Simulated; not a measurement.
## Quasiparticle gap of BiTeI (P3m1)

Wanted: the fundamental gap of BiTeI (P3m1) with a many-body correction, and what it costs.

Calculated with an electronic-structure code; LDA, then G0W0 on it, plane waves, PAW.

**What was measured.**

- Gap 0.38 eV: experimental band gap quoted from earlier work; bulk crystal (quoted in “Infrared and Raman spectroscopy measurements of a transition in the crystal structure and a closing of the energy gap of BiTeI under pressure”, 2013, arxiv:1305.5485).

Most raw output is cut from this account.

**1. The structure**

It takes space group P3m1 (No. 156, trigonal). Conventional cell: a = 4.339 Å, b = 4.339 Å, c = 6.854 Å, α = 90.00°, β = 90.00°, γ = 120.00°. Nearest to Bi lie 3 Te at 3.02 Å and 3 I at 3.25 Å. Nearest to Te lie 3 Bi at 3.02 Å. Nearest to I lie 3 Bi at 3.25 Å. Farther neighbours and most contacts between anions are not listed.

Geometry: measured lattice cell, ions relaxed with LDA; the structure entry is the Materials Project's. The runs that relaxed it are not among those shown. Spin-orbit coupling is left out unless a step names it.

**2. Bands along the symmetry lines**

The cheap functional maps the bands first; the places of the edges decide which points the dearer methods must see.

This step: DFT, LDA, plane waves, PAW; PAW set soft_1.

Contents of input.yaml:

```yaml
crystal:
  lattice:
    - [4.3391, 0.0, 0.0]
    - [-2.16955, 3.757771, 0.0]
    - [0.0, 0.0, 6.854]
  atoms:
    - { symbol: Bi, position: [0.0, 0.0, 0.921036962] }
    - { symbol: Te, position: [0.6666666667, 0.3333333333, 0.6749445751] }
    - { symbol: I, position: [0.3333333333, 0.6666666667, 0.2233184529] }
kpoints:
  mp_grid: { grid: [6, 6, 4] }
  band_path:
    path:
      - [[0.0, 0.0, 0.0], [0.49999999, 1.0e-08, 0.0], [0.33333333, 0.33333335, 0.0], [0.0, 0.0, 0.0], [0.0, 0.0, 0.5], [0.49999999, 1.0e-08, 0.5], [0.33333333, 0.33333335, 0.5], [0.0, 0.0, 0.5]]
      - [[0.49999999, 1.0e-08, 0.5], [0.49999999, 1.0e-08, 0.0]]
      - [[0.33333333, 0.33333335, 0.5], [0.33333333, 0.33333335, 0.0]]
    npoints: 10
hamiltonian:
  xc: lda
  pseudopotentials: { kind: paw, paw: { folder: soft_1 }, xc_functional: pbe }
scf:
  occupations: { method: fermi_dirac, width: 0.02 }
  n_extra_bands: 5
output:
  eigenvalues: true
  write_density: true
  write_potential: true
  elf: true
  volumetric_format: npy
```

Run with:

```sh
$ dft run input.yaml --threads 3 --pin off --max-ram 92160MiB --backend cuda --events-out ev --progress --plain --runs-dir out --devices 1 --max-vram 13GiB
```

Run time: 10 s. Hardware: 1 × NVIDIA H100 80GB HBM3 (shared by 6 runs) with 3 threads of AMD EPYC 7R13 (Zen 3), shared host; peak memory 0.94 GiB.

This step gave:

```
filled bands         : 24
gap                  : 1.072 eV
valence top at       : k = (0.033, 0.033, 0.500)
conduction bottom at : A
least direct gap     : 1.114 eV
```

The gap is indirect, with the least direct gap 0.04 eV higher.

The electronic bands at the labelled points (eV, zero at the top of the highest nominally filled band):

```tsv
point	band 21	band 22	band 23	band 24	band 25	band 26	band 27	band 28
Γ	-1.37	-0.88	-0.88	-0.80	1.52	2.07	2.07	5.86
halfway	-2.26	-1.03	-0.74	-0.39	1.64	2.43	2.81	4.89
M	-2.77	-2.39	-0.86	-0.51	1.54	2.53	3.97	4.08
halfway	-3.02	-2.21	-1.73	-0.88	2.62	2.97	3.95	4.75
K	-3.13	-2.27	-2.11	-1.43	3.41	3.75	3.84	5.95
halfway	-1.96	-1.65	-0.85	-0.57	2.31	2.58	2.74	5.28
Γ	-1.37	-0.88	-0.88	-0.80	1.52	2.07	2.07	5.86
halfway	-1.43	-0.76	-0.76	-0.40	1.32	1.92	1.92	5.67
A	-1.47	-0.66	-0.66	-0.04	1.07	1.78	1.78	5.41
halfway	-2.08	-1.74	-1.10	-0.84	2.26	2.72	3.15	5.11
L	-2.55	-1.83	-1.38	-1.09	2.21	2.47	3.22	4.82
halfway	-3.00	-1.21	-0.98	-0.89	2.20	2.59	2.83	5.42
H	-3.71	-1.03	-0.81	-0.48	1.92	2.42	2.88	6.57
halfway	-2.41	-1.58	-1.45	-0.26	1.95	3.03	3.17	5.23
A	-1.47	-0.66	-0.66	-0.04	1.07	1.78	1.78	5.41
jump to L	-2.55	-1.83	-1.38	-1.09	2.21	2.47	3.22	4.82
halfway	-2.68	-1.77	-1.12	-1.10	2.03	2.87	3.07	4.45
M	-2.77	-2.39	-0.86	-0.51	1.54	2.53	3.97	4.08
jump to H	-3.71	-1.03	-0.81	-0.48	1.92	2.42	2.88	6.57
halfway	-3.53	-1.66	-1.43	-0.96	2.68	3.10	3.38	6.19
K	-3.13	-2.27	-2.11	-1.43	3.41	3.75	3.84	5.95
```

Valence density in the ac plane at fractional y = 0.000, with atoms of Bi within 0.2 Å of it. It is the smooth field of the valence electrons, not physical close to the nuclei.

Ten steps, logarithmic in the rise over the least value, from '0' (0.0 e/Å³) to '9' (8.1 e/Å³), each cell a mean:
```
99742111113589
99752111123689
98742111123579
77532221223467
54322222222345
22222222222222
11112233222111
00112223221110
00011222211000
00001111111000
00000111100000
00000001000000
00000011100000
00000111110000
00001122211000
00011223221000
00012233321100
00112233321110
11112222221111
33221222211223
55422111112345
87532111112467
```
Columns run along a (4.3 Å), rows up along c (6.9 Å). Atoms in or near the plane, at fractional coordinates: Bi at (0.00, 0.92).

Electrostatic potential energy in the ac plane at fractional y = 0.000, with atoms of Bi within 0.2 Å of it. With pseudopotentials it is smooth inside the atoms' cores, unlike the true potential.

Values in eV, 22 rows by 14 columns, each cell a mean:
```
-45 -45 -34 -11   4   9  10  11  10   8   0 -19 -40 -45
-45 -45 -37 -14   3   9  10  11  10   7  -1 -23 -42 -45
-45 -44 -32 -10   4   9  10  10  10   8   1 -17 -39 -45
-38 -33 -17  -1   6   9   9  10   9   8   4  -6 -25 -36
-17 -12  -2   5   8   8   8   8   8   8   7   3  -6 -14
  3   4   6   8   9   8   7   6   7   8   9   8   6   4
  8   8   9   9   9   7   6   5   6   8   9   9   9   8
 11  11  11  10   9   8   6   5   6   8  10  11  11  11
 12  12  11  11  10   9   8   7   8   9  11  11  12  12
 12  12  12  12  11  10   9   9  10  10  11  12  12  12
 12  12  12  12  12  11  11  11  11  11  12  12  12  12
 13  12  12  12  12  12  12  12  12  12  12  12  12  13
 13  13  13  12  12  12  12  12  12  12  12  12  13  13
 13  13  12  12  12  11  11  11  11  12  12  12  13  13
 12  12  12  12  11  10  10   9  10  11  12  12  12  12
 12  12  12  12  11   9   8   7   8  10  11  12  12  12
 12  12  12  11  10   8   6   6   7   9  11  11  12  12
 11  11  11  11  10   8   7   6   7   9  10  11  11  11
  8   9   9  10  10   9   8   8   8   9  10  10   9   8
  1   3   6   8   9  10  10  10  10  10   9   8   5   2
-20 -14  -3   5   8  10  10  11  10   9   7   2  -8 -17
-41 -35 -19  -2   6   9  11  11  10   9   4  -7 -27 -38
```
Columns run along a (4.3 Å; values clipped at the 3rd and 97th percentile), rows up along c (6.9 Å). Atoms in or near the plane, at fractional coordinates: Bi at (0.00, 0.92).

**3. The quasiparticle correction**

G0W0 replaces the xc potential by the self-energy, built once from these orbitals. Only a window of levels is corrected, while the sums run over the empty bands that the input names. This step takes PAW set soft_1 files.

This step: G0W0 on LDA, plane waves, PAW; PAW set soft_1.

input.yaml, the sections that differ from step 2:

```yaml
kpoints:
  mp_grid: { grid: [6, 6, 2] }
scf:
  occupations: { method: fixed }
gw:
  n_empty_bands: 717
  ecut_chi: 200.0
  qp_bands: [v2, c2]
  qp_kpoints: band_edges
  screening: { model: contour_deformation }
# crystal, hamiltonian: as in step 2
# output: removed
```

The job ended after 72 s (1 × NVIDIA H100 80GB HBM3 (shared by 6 runs) with 3 threads; peak memory 2.6 GiB).

Numbers from this step:

```
bands summed                                 : 741
RPA ε∞ on this mesh (eigenvalues)            : 9.555, 13.93, 13.93
plane waves in the screening matrix          : 711
q-points in the mesh                         : 72
G0W0 gap on the mesh                         : 1.600 eV
k of the valence top                         : 0, 0, -0.5
k of the conduction bottom                   : 0, 0, -0.5
starting gap on the mesh                     : 1.113 eV
Z at the valence top                         : 0.7539
Z at the conduction bottom                   : 0.7732
least direct G0W0 gap on the computed points : 1.600 eV
```

The gap on the mesh goes from 1.11 eV to 1.60 eV, a correction of +0.49 eV. Between the two edge states, bare exchange in place of the xc potential would open the gap by 3.93 eV, and correlation takes back 3.44 eV. The start differs from the 1.07 eV found before because this mesh misses an edge.

Limits: finite bands, cutoff and mesh; no spin-orbit coupling; coarse k mesh. v1 is the top filled band, c1 the lowest empty one. The levels before and after the correction (eV, zero at the valence-band top of each column):

```tsv
	conduction bottom	valence top
Kohn-Sham	1.11	0.00
G0W0	1.60	0.00
```

```tsv
	level	occupation	energy (eV)
Kohn-Sham	(0 0 -0.5) v2	2	-0.615
Kohn-Sham	(0 0 -0.5) v1	2	0.000
Kohn-Sham	(0 0 -0.5) c1	0	1.113
Kohn-Sham	(0 0 -0.5) c2	0	1.822
G0W0	(0 0 -0.5) v2	2	-0.758
G0W0	(0 0 -0.5) v1	2	0.000
G0W0	(0 0 -0.5) c1	0	1.600
G0W0	(0 0 -0.5) c2	0	2.325
```

The parts of the quasiparticle energy at the two band edges (eV; QP = start + Σx + Σc − Vxc):

```tsv
run	edge	start	Σx	Σc	Vxc	Z	QP
G0W0	valence top	7.04	-15.12	0.16	-14.65	0.75	6.73
G0W0	conduction bottom	8.15	-10.03	-3.28	-13.49	0.77	8.33
```

The mesh misses an edge: the LDA gap is 1.11 eV on it and 1.07 eV over path and its own mesh together. Taking the shift of +0.49 eV as rigid gives 1.56 eV for the zone.

**4. Spin-orbit coupling**

Spin-orbit coupling can split or shift the edges; a non-collinear run measures by how much.

This step: DFT, LDA with spin-orbit coupling, plane waves, PAW; PAW set soft_1.

Contents of input.yaml:

```yaml
crystal:
  lattice:
    - [4.3391, 0.0, 0.0]
    - [-2.16955, 3.757771, 0.0]
    - [0.0, 0.0, 6.854]
  atoms:
    - { symbol: Bi, position: [0.0, 0.0, 0.921036962] }
    - { symbol: Te, position: [0.6666666667, 0.3333333333, 0.6749445751] }
    - { symbol: I, position: [0.3333333333, 0.6666666667, 0.2233184529] }
kpoints:
  mp_grid: { grid: [6, 6, 4] }
  band_path:
    path:
      - [0.0, 0.0, 0.0]
      - [0.49999999, 1.0e-08, 0.0]
      - [0.33333333, 0.33333335, 0.0]
      - [0.0, 0.0, 0.5]
      - [0.49999999, 1.0e-08, 0.5]
      - [0.33333333, 0.33333335, 0.5]
      - [0.033333333, 0.033333335, 0.5]
    npoints: 1
hamiltonian:
  xc: lda
  pseudopotentials: { kind: paw_fr, paw: { folder: soft_1 }, xc_functional: pbe }
scf:
  occupations: { method: fermi_dirac, width: 0.02 }
  n_extra_bands: 10
magnetization:
  noncollinear: true
  spin_orbit: true
output:
  eigenvalues: true
```

The job ended after 6.7 s (1 × NVIDIA H100 80GB HBM3 (shared by 6 runs) with 3 threads; peak memory 0.96 GiB; 11 s of CPU time).

This step gave:

* gap: 0.2204 eV
* valence top at: k = (0.033, 0.033, 0.500)
* conduction bottom at: k = (0.033, 0.033, 0.500)
* least direct gap: 0.2204 eV

The gap by band count is 0.22 eV. The coupling has all but closed it or inverted the bands, so the difference from LDA may be no measure of the shift.

With spin-orbit coupling the LDA gap goes from 1.072 eV to 0.220 eV, a change of −0.852 eV, read at the same corners and edge points and on the mesh. With a gap this narrow beside heavy atoms the coupling is no small change and can invert the bands, so the change can't simply be added to the G0W0 gap.

**5. Outcome**

```
LDA gap                              : 1.07 eV, indirect (only 42 meV under the direct gap)
G0W0 gap on the mesh                 : 1.60 eV, from k = (0.000, 0.000, -0.500) to k = (0.000, 0.000, -0.500)
G0W0 gap over the zone (rigid shift) : 1.56 eV
GW settings                          : 6×6×2 mesh, 717 empty bands, screening to 200 eV, PAW set soft_1 files
known limits                         : not at the basis limit; no spin-orbit coupling; coarse k mesh
```

In words: The correction moves the gap on the mesh from 1.11 eV to 1.60 eV (+0.49 eV): the valence edge shifts by −0.31 eV and the conduction edge by +0.18 eV on the run's own scale. Z is 0.75 and 0.77 at the edges, as usual for well-defined quasiparticles. The GW step took 72 s, about 6.9 times the 10 s of the LDA step. The run is at finite bands, cutoff and mesh; with a second rung (357 bands and 120 eV gave 1.57 eV, 741 bands and 200 eV 1.60 eV), a line in one over the bands estimates the limit at 1.63 eV on this mesh. Against experiment, by G0W0@LDA: the gap of 1.56 eV lies +1.18 eV from the measured 0.38 eV (kind not stated, quoted 2013). The step to the limit would move the fundamental gap by +0.03 eV. The calculation has static nuclei and no excitons; a measured gap holds zero-point and thermal motion, which mostly lowers it. A miss this large is more than these effects usually give: tightly bound excitons can cover part of it, absorption edges can read low, one-shot GW can overshoot, and the runs shown don't tell these apart. The 6×6×2 mesh is coarse for this cell (its supercell is 14 Å along the shortest edge). The RPA ε∞ on it, from the LDA start, is 9.55 and 13.93; such meshes misread the long-range screening, most where the gap is narrow. Where an edge is built on 6p states of lead, bismuth or thallium, scalar-relativistic gaps usually stand too wide, by a few tenths to over one eV. The many-body steps are scalar-relativistic: spin-orbit coupling is not in them.

[Paths, hosts, dates, memory and timing lines, banners, echoed tables and standing remarks are left out of the program output.]

[Logs are printed without paths, hosts, clocks, repeated set-up lines and the standing remarks that a program may print on its own settings, such as how far it seeks lower states.]

[Runs of the session that timed out or met a known fault of the program may be left out.]

[Cells called generated may have been cut or substituted from an entry of the Crystallography Open Database or the Materials Project.]

[Hosts, paths, dates, database ids (printed as entryN), source tags and the programs' standing remarks are cut or masked in the printed files.]
